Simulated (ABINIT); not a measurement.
**A GW run on InP (F-43m) in ABINIT, with inputs changed**

Aim: change inputs of a GW run on InP (F-43m) and see what moves.

Method: PBE and many-body steps on it, plane waves, in ABINIT 10.8.3.

### 1. The starting structure

Symmetry: F-43m, No. 216, cubic system. The conventional cell has a = 5.869 Å, b = 5.869 Å, c = 5.869 Å, α = 90.00°, β = 90.00°, γ = 90.00°. Nearest to In lie 4 P at 2.54 Å. P has 4 In at 2.54 Å nearest. Farther neighbours are not listed.

Structure file:

```cif
data_structure
_symmetry_space_group_name_H-M 'P 1'
_symmetry_Int_Tables_number 1
_cell_length_a 4.1498
_cell_length_b 4.1498
_cell_length_c 4.1498
_cell_angle_alpha 60.000
_cell_angle_beta 60.000
_cell_angle_gamma 60.000
_cell_volume 50.53
loop_
_atom_site_label
_atom_site_type_symbol
_atom_site_fract_x
_atom_site_fract_y
_atom_site_fract_z
_atom_site_occupancy
In1 In 0.00000 0.00000 0.00000 1
P2 P 0.25000 0.25000 0.25000 1
```

The cell and positions come from the Crystallography Open Database and are kept as given unless a step says otherwise.

### 2. Screening, 4×4×4 mesh, 80 bands, screening to 136.1 eV

This step: ABINIT 10.8.3; RPA screening on PBE, plane waves, norm-conserving pseudopotentials.

The RPA dielectric matrix is built and inverted for each q.

The input, run.abi:

```
acell 3*1.0 Angstrom
rprim 
  -0.000000000000 2.934350000000 2.934350000000
  2.934350000000 -0.000000000000 2.934350000000
  2.934350000000 2.934350000000 -0.000000000000
ntypat 2
znucl 49 15
natom 2
typat 1 2
xred 
  0.000000000000 0.000000000000 0.000000000000
  0.250000000000 0.250000000000 0.250000000000
pp_dirpath "pseudos"
pseudos "In.upf, P.upf"
ecut 33
ngkpt 4 4 4
nshiftk 1
shiftk 0 0 0
kptopt 1
chksymbreak 0
istwfk *1
occopt 1
irdwfk 1
optdriver 3
nband 80
ecuteps 5
inclvkb 2
awtr 1
symchi 1
indata_prefix "in"
outdata_prefix "out"
tmpdata_prefix "tmp"
```

The run is started by

```
> OMP_NUM_THREADS=1 mpirun -n 4 abinit run.abi > log
```

Log:

```text
.Version 10.8.3 of ABINIT. v10.8.2 released Aug 2026.

 Symmetries : space group F-4 3 m (#216); Bravais cF (face-center cubic)
[... echo of the input left out ...]
== DATASET  1 ==================================================================
-   mpi_nproc: 4, omp_nthreads: 1 (-1 if OMP is not activated)

--- !DatasetInfo
iteration_state: {dtset: 1, }
dimensions: {natom: 2, nkpt: 8, mband: 80, nsppol: 1, nspinor: 1, nspden: 1, mpw: 3119, }
cutoff_energies: {ecut:  33.0, pawecutdg:  -1.0, }
electrons: {nelect:   2.60000000E+01, charge:   0.00000000E+00, occopt:   1.00000000E+00, tsmear:   1.00000000E-02, }

 SCREENING: Calculation of the susceptibility and dielectric matrices

 Based on a program developped by R.W. Godby, V. Olevano, G. Onida, and L. Reining.
 Incorporated in ABINIT by V. Olevano, G.-M. Rignanese, and M. Torrent.
.Using double precision arithmetic ; gwpc =  8

[... cell and pseudopotentials left out ...]
--------------------------------------------------------------------------------

 ==== K-mesh for the wavefunctions ====
 Number of points in the irreducible wedge :     8
[... list of points left out ...]
 Together with 24 symmetry operations and time-reversal symmetry
 yields    64 points in the full Brillouin Zone.

 ==== Q-mesh for the screening function ====
 Number of points in the irreducible wedge :     8
[... list of points left out ...]
 Together with 24 symmetry operations and time-reversal symmetry
 yields    64 points in the full Brillouin Zone.

 setmesh: FFT mesh size selected  =    27x   27x   27
          total number of points  =        19683

 vcoul_init : cutoff-mode = AUXILIARY_FUNCTION
 q-points for optical limit:   1
     1)      0.000010    0.000020    0.000030

- screening: taking advantage of time-reversal symmetry
- Maximum band index for partially occupied states nbvw = 13
- Remaining bands to be divided among processors   nbcw = 67
- Number of bands treated by each node ~16

 Number of electrons calculated from density =   26.0000; Expected =   26.0000
 average of density, n =  0.076245
 r_s =    1.4630
 omega_plasma =   26.6355 [eV]

 calculating chi0 at frequencies [eV] :
  1    0.000000E+00    0.000000E+00
  2    0.000000E+00    2.663552E+01

--------------------------------------------------------------------------------
  q-point number  1        q = ( 0.000000, 0.000000, 0.000000) [r.l.u.]
--------------------------------------------------------------------------------
[... chi0 elements left out ...]
 For q-point:  0.000010 0.000020 0.000030
  dielectric constant =  47.1498
  dielectric constant without local fields =  49.7966

  Average fulfillment of the sum rule on Im[epsilon] for q-point    1 :     51.98  [%]
[... wings left out ...]
  q-point number  2        q = ( 0.250000, 0.000000, 0.000000) [r.l.u.]
--------------------------------------------------------------------------------
[... chi0 elements left out ...]
  Average fulfillment of the sum rule on Im[epsilon] for q-point    2 :     65.13  [%]

 [... 6 further q-points ...]
```

Wall time 12 s (4 MPI ranks of AMD EPYC 9R14 (Zen 4), shared host); peak memory 0.68 GiB.

Numbers from this step:

- ε∞ with local fields, on this mesh, along the program's q direction: 47.15
- the same without local fields: 49.80
- plasma frequency: 26.64 eV
- plane waves in the screening matrix: 169

Local fields lower ε∞ by 5 %. On a Γ-centred mesh this coarse the value itself is usually too large, while a short band sum pulls it down.

### 3. Base

The self-energy is evaluated for the states that the input lists, and the levels follow from it, in one-shot runs by the linearised quasiparticle equation.

This step: G0W0 on PBE, plane waves, norm-conserving pseudopotentials.

run.abi: that of step 2 with these lines changed.

```diff
@@ -23,8 +23,15 @@
 irdwfk 1
-optdriver 3
+optdriver 4
 nband 80
+gwcalctyp 0
+ecutsigx 33
+symsigma 1
+nkptgw 1
+kptgw 
+  0.0000000000 0.0000000000 0.0000000000
+bdgw 
+  11 17
 ecuteps 5
-inclvkb 2
-awtr 1
-symchi 1
+irdscr 1
+ppmodel 1
 indata_prefix "in"
```

Log:

```text
.Version 10.8.3 of ABINIT. v10.8.2 released Aug 2026.

 Symmetries : space group F-4 3 m (#216); Bravais cF (face-center cubic)
[... echo of the input left out ...]
== DATASET  1 ==================================================================
-   mpi_nproc: 4, omp_nthreads: 1 (-1 if OMP is not activated)

--- !DatasetInfo
iteration_state: {dtset: 1, }
dimensions: {natom: 2, nkpt: 8, mband: 80, nsppol: 1, nspinor: 1, nspden: 1, mpw: 3119, }
cutoff_energies: {ecut:  33.0, pawecutdg:  -1.0, }
electrons: {nelect:   2.60000000E+01, charge:   0.00000000E+00, occopt:   1.00000000E+00, tsmear:   1.00000000E-02, }

 SIGMA: Calculation of the GW corrections

 Based on a program developped by R.W. Godby, V. Olevano, G. Onida, and L. Reining.
 Incorporated in ABINIT by V. Olevano, G.-M. Rignanese, and M. Torrent.
.Using double precision arithmetic ; gwpc =  8

[... cell and pseudopotentials left out ...]
--------------------------------------------------------------------------------

 ==== K-mesh for the wavefunctions ====
 Number of points in the irreducible wedge :     8
[... list of points left out ...]
 Together with 24 symmetry operations and time-reversal symmetry
 yields    64 points in the full Brillouin Zone.

 ==== Q-mesh for screening function ====
 Number of points in the irreducible wedge :     8
[... list of points left out ...]
 Together with 24 symmetry operations and time-reversal symmetry
 yields    64 points in the full Brillouin Zone.

 vcoul_init : cutoff-mode = AUXILIARY_FUNCTION
 q-points for optical limit:   1
     1)      0.000010    0.000020    0.000030
 setmesh: FFT mesh size selected  =    45x   45x   45
          total number of points  =        91125

 Number of electrons calculated from density =   26.0000; Expected =   26.0000
 average of density, n =  0.076245
 r_s =    1.4630
 omega_plasma =   26.6355 [eV]

 === KS Band Gaps ===
  >>>> For spin  1
   Minimum direct gap =   0.6876 [eV], located at k-point      :   0.0000  0.0000  0.0000
   Fundamental gap    =   0.6876 [eV], Top of valence bands at :   0.0000  0.0000  0.0000
                                       Bottom of conduction at :   0.0000  0.0000  0.0000
 SIGMA fundamental parameters:
 PLASMON POLE MODEL  1
 number of plane-waves for SigmaX                 3119
 number of plane-waves for SigmaC and W            169
 number of plane-waves for wavefunctions          3119
 number of bands                                    80
 number of independent spin polarizations            1
 number of spinorial components                      1
 number of k-points in IBZ                           8
 number of q-points in IBZ                           8
 number of symmetry operations                      24
 number of k-points in BZ                           64
 number of q-points in BZ                           64
 number of frequencies for dSigma/dE                 9
 frequency step for dSigma/dE [eV]                0.25
 number of omega for Sigma on real axis              0
 max omega for Sigma on real axis  [eV]           0.00
 zcut for avoiding poles [eV]                     0.10

 EPSILON^-1 parameters (SCR file):
 dimension of the eps^-1 matrix on file            169
 dimension of the eps^-1 matrix used               169
 number of plane-waves for wavefunctions          3119
 number of bands                                    80
 number of q-points in IBZ                           8
 number of frequencies                               2
 number of real frequencies                          1
 number of imag frequencies                          1

 matrix elements of self-energy operator (all in [eV])

 Perturbative Calculation

--- !SelfEnergy_ee
iteration_state: {dtset: 1, }
kpoint     : [   0.000,    0.000,    0.000, ]
spin       : 1
KS_gap     :    0.688
QP_gap     :    1.341
Delta_QP_KS:    0.653
data: !SigmaeeData |
     Band     E0 <VxcDFT>   SigX SigC(E0)      Z dSigC/dE  Sig(E)    E-E0       E
       11   4.922 -12.904 -14.799   1.379   0.776  -0.288 -13.304  -0.400   4.523
       12   4.922 -12.904 -14.799   1.379   0.776  -0.288 -13.304  -0.400   4.523
       13   4.922 -12.904 -14.799   1.379   0.776  -0.288 -13.304  -0.400   4.523
       14   5.610 -11.727  -7.731  -3.676   0.791  -0.264 -11.473   0.253   5.863
       15   9.010 -10.776  -6.305  -4.084   0.795  -0.258 -10.468   0.307   9.317
       16   9.010 -10.776  -6.305  -4.084   0.795  -0.258 -10.468   0.307   9.317
       17   9.010 -10.776  -6.305  -4.084   0.795  -0.258 -10.468   0.307   9.317

== END DATASET(S) ==============================================================
================================================================================

 -outvars: echo values of variables after computation  --------
           etotal      0.0000000000E+00
            nband          80
             nkpt           8
          spgroup         216
 [... the other variables as echoed above ...]

 Calculation completed.
```

Elapsed: 4.2 s, on 4 MPI ranks; peak memory 0.59 GiB.

This step gave:

```yaml
g0w0_gap_on_the_points_computed: 1.340 eV
starting_gap_on_the_mesh: 0.6876 eV
k_of_the_valence_top: 0, 0, 0
k_of_the_conduction_bottom: 0, 0, 0
z_at_the_valence_top: 0.776
z_at_the_conduction_bottom: 0.791
least_direct_g0w0_gap_on_the_computed_points: 1.340 eV
```

The gap on the mesh goes from 0.69 eV to 1.34 eV, a correction of +0.65 eV.

### 4. Smaller part of the screening matrix

run.abi: that of step 3 with these lines changed.

```diff
@@ -33,3 +33,3 @@
   11 17
-ecuteps 5
+ecuteps 2.5
 irdscr 1
```

Log:

```text
.Version 10.8.3 of ABINIT. v10.8.2 released Aug 2026.

 Symmetries : space group F-4 3 m (#216); Bravais cF (face-center cubic)
[... echo of the input left out ...]
== DATASET  1 ==================================================================
-   mpi_nproc: 4, omp_nthreads: 1 (-1 if OMP is not activated)

--- !DatasetInfo
iteration_state: {dtset: 1, }
dimensions: {natom: 2, nkpt: 8, mband: 80, nsppol: 1, nspinor: 1, nspden: 1, mpw: 3119, }
cutoff_energies: {ecut:  33.0, pawecutdg:  -1.0, }
electrons: {nelect:   2.60000000E+01, charge:   0.00000000E+00, occopt:   1.00000000E+00, tsmear:   1.00000000E-02, }

 SIGMA: Calculation of the GW corrections

 Based on a program developped by R.W. Godby, V. Olevano, G. Onida, and L. Reining.
 Incorporated in ABINIT by V. Olevano, G.-M. Rignanese, and M. Torrent.
.Using double precision arithmetic ; gwpc =  8

[... cell and pseudopotentials left out ...]
--------------------------------------------------------------------------------

 ==== K-mesh for the wavefunctions ====
 Number of points in the irreducible wedge :     8
[... list of points left out ...]
 Together with 24 symmetry operations and time-reversal symmetry
 yields    64 points in the full Brillouin Zone.

 ==== Q-mesh for screening function ====
 Number of points in the irreducible wedge :     8
[... list of points left out ...]
 Together with 24 symmetry operations and time-reversal symmetry
 yields    64 points in the full Brillouin Zone.

 vcoul_init : cutoff-mode = AUXILIARY_FUNCTION
 q-points for optical limit:   1
     1)      0.000010    0.000020    0.000030
 setmesh: FFT mesh size selected  =    45x   45x   45
          total number of points  =        91125

 Number of electrons calculated from density =   26.0000; Expected =   26.0000
[...]
number of q-points in BZ                           64
 number of frequencies for dSigma/dE                 9
 frequency step for dSigma/dE [eV]                0.25
 number of omega for Sigma on real axis              0
 max omega for Sigma on real axis  [eV]           0.00
 zcut for avoiding poles [eV]                     0.10

 EPSILON^-1 parameters (SCR file):
 dimension of the eps^-1 matrix on file            169
 dimension of the eps^-1 matrix used                59
 number of plane-waves for wavefunctions          3119
 number of bands                                    80
 number of q-points in IBZ                           8
 number of frequencies                               2
 number of real frequencies                          1
 number of imag frequencies                          1

 matrix elements of self-energy operator (all in [eV])

 Perturbative Calculation

--- !SelfEnergy_ee
iteration_state: {dtset: 1, }
kpoint     : [   0.000,    0.000,    0.000, ]
spin       : 1
KS_gap     :    0.688
QP_gap     :    1.347
Delta_QP_KS:    0.659
data: !SigmaeeData |
     Band     E0 <VxcDFT>   SigX SigC(E0)      Z dSigC/dE  Sig(E)    E-E0       E
       11   4.922 -12.904 -14.799   1.526   0.780  -0.281 -13.192  -0.288   4.635
       12   4.922 -12.904 -14.799   1.526   0.780  -0.281 -13.192  -0.288   4.635
       13   4.922 -12.904 -14.799   1.526   0.780  -0.281 -13.192  -0.288   4.635
       14   5.610 -11.727  -7.731  -3.529   0.795  -0.259 -11.356   0.371   5.981
       15   9.010 -10.776  -6.305  -4.065   0.796  -0.256 -10.453   0.323   9.333
       16   9.010 -10.776  -6.305  -4.065   0.796  -0.256 -10.453   0.323   9.333
       17   9.010 -10.776  -6.305  -4.065   0.796  -0.256 -10.453   0.323   9.333

== END DATASET(S) ==============================================================
================================================================================

 -outvars: echo values of variables after computation  --------
           etotal      0.0000000000E+00
            nband          80
             nkpt           8
          spgroup         216
 [... the other variables as echoed above ...]

 Calculation completed.
```

The job ended after 3 s (4 MPI ranks; peak memory 0.18 GiB; 11 s of CPU time).

Numbers from this step:

```yaml
g0w0_gap_on_the_points_computed: 1.346 eV
starting_gap_on_the_mesh: 0.6876 eV
k_of_the_valence_top: 0, 0, 0
k_of_the_conduction_bottom: 0, 0, 0
z_at_the_valence_top: 0.78
z_at_the_conduction_bottom: 0.795
least_direct_g0w0_gap_on_the_computed_points: 1.346 eV
```

### 5. Broadening of the poles

run.abi: that of step 4 with these lines changed.

```diff
@@ -33,5 +33,6 @@
   11 17
-ecuteps 2.5
+ecuteps 5
 irdscr 1
 ppmodel 1
+zcut 0.01 eV
 indata_prefix "in"
```

Log:

```text
.Version 10.8.3 of ABINIT. v10.8.2 released Aug 2026.

 Symmetries : space group F-4 3 m (#216); Bravais cF (face-center cubic)
[... echo of the input left out ...]
== DATASET  1 ==================================================================
-   mpi_nproc: 4, omp_nthreads: 1 (-1 if OMP is not activated)

--- !DatasetInfo
iteration_state: {dtset: 1, }
dimensions: {natom: 2, nkpt: 8, mband: 80, nsppol: 1, nspinor: 1, nspden: 1, mpw: 3119, }
cutoff_energies: {ecut:  33.0, pawecutdg:  -1.0, }
[...]
15   9.010 -10.776  -6.305  -4.084   0.795  -0.258 -10.469   0.307   9.317
       16   9.010 -10.776  -6.305  -4.084   0.795  -0.258 -10.469   0.307   9.317
       17   9.010 -10.776  -6.305  -4.084   0.795  -0.258 -10.469   0.307   9.317

== END DATASET(S) ==============================================================
================================================================================

 -outvars: echo values of variables after computation  --------
           etotal      0.0000000000E+00
            nband          80
             nkpt           8
          spgroup         216
 [... the other variables as echoed above ...]

 Calculation completed.
```

Elapsed: 4.2 s, on 4 MPI ranks; peak memory 0.59 GiB; 16 s of CPU time.

Numbers from this step:

* G0W0 gap on the points computed: 1.340 eV
* starting gap on the mesh: 0.6876 eV
* k of the valence top: 0, 0, 0
* k of the conduction bottom: 0, 0, 0
* least direct G0W0 gap on the computed points: 1.340 eV

Against G0W0 in ABINIT (4×4×4 mesh, 80 bands, screening to 136.1 eV, Godby-Needs plasmon pole), the gap moves by +0.000 eV.

### 6. No symmetry in the self-energy

run.abi: that of step 5 with these lines changed.

```diff
@@ -27,3 +27,3 @@
 ecutsigx 33
-symsigma 1
+symsigma 0
 nkptgw 1
@@ -36,3 +36,2 @@
 ppmodel 1
-zcut 0.01 eV
 indata_prefix "in"
```

Log:

```text
.Version 10.8.3 of ABINIT. v10.8.2 released Aug 2026.

 Symmetries : space group F-4 3 m (#216); Bravais cF (face-center cubic)
[... echo of the input left out ...]
== DATASET  1 ==================================================================
-   mpi_nproc: 4, omp_nthreads: 1 (-1 if OMP is not activated)

--- !DatasetInfo
iteration_state: {dtset: 1, }
dimensions: {natom: 2, nkpt: 8, mband: 80, nsppol: 1, nspinor: 1, nspden: 1, mpw: 3119, }
cutoff_energies: {ecut:  33.0, pawecutdg:  -1.0, }
[...]
15   9.010 -10.776  -6.305  -4.084   0.795  -0.258 -10.469   0.307   9.317
       16   9.010 -10.776  -6.305  -4.084   0.795  -0.257 -10.468   0.307   9.317
       17   9.010 -10.776  -6.305  -4.084   0.795  -0.258 -10.469   0.307   9.317

== END DATASET(S) ==============================================================
================================================================================

 -outvars: echo values of variables after computation  --------
           etotal      0.0000000000E+00
            nband          80
             nkpt           8
          spgroup         216
 [... the other variables as echoed above ...]

 Calculation completed.
```

Elapsed: 15 s, on 4 MPI ranks; peak memory 0.75 GiB.

This step gave:

```
G0W0 gap on the points computed              : 1.340 eV
starting gap on the mesh                     : 0.6876 eV
k of the valence top                         : 0, 0, 0
k of the conduction bottom                   : 0, 0, 0
least direct G0W0 gap on the computed points : 1.340 eV
```

Against G0W0 in ABINIT (4×4×4 mesh, 80 bands, screening to 136.1 eV, Godby-Needs plasmon pole), the gap moves by +0.000 eV.

(Continued in part 2 of 2.)

[Paths, hosts, dates, memory and timing lines, banners, echoed tables and standing remarks are left out of the program output.]

[Logs are printed without paths, hosts, clocks, repeated set-up lines and the standing remarks that a program may print on its own settings, such as how far it seeks lower states.]

[Runs of the session that timed out or met a known fault of the program may be left out.]

[Hosts, paths, dates, database ids (printed as entryN), source tags and the programs' standing remarks are cut or masked in the printed files.]

[G0W0 gaps are taken among the corrected bands and points alone; a level outside them can change the order at an edge.]

[Where the unnamed code stands beside ABINIT at settings called matched, ABINIT's density can come from a denser mesh and the files from another edition; pairs whose starting gaps differed by over 0.03 eV were left out, so agreement reads better than it is.]
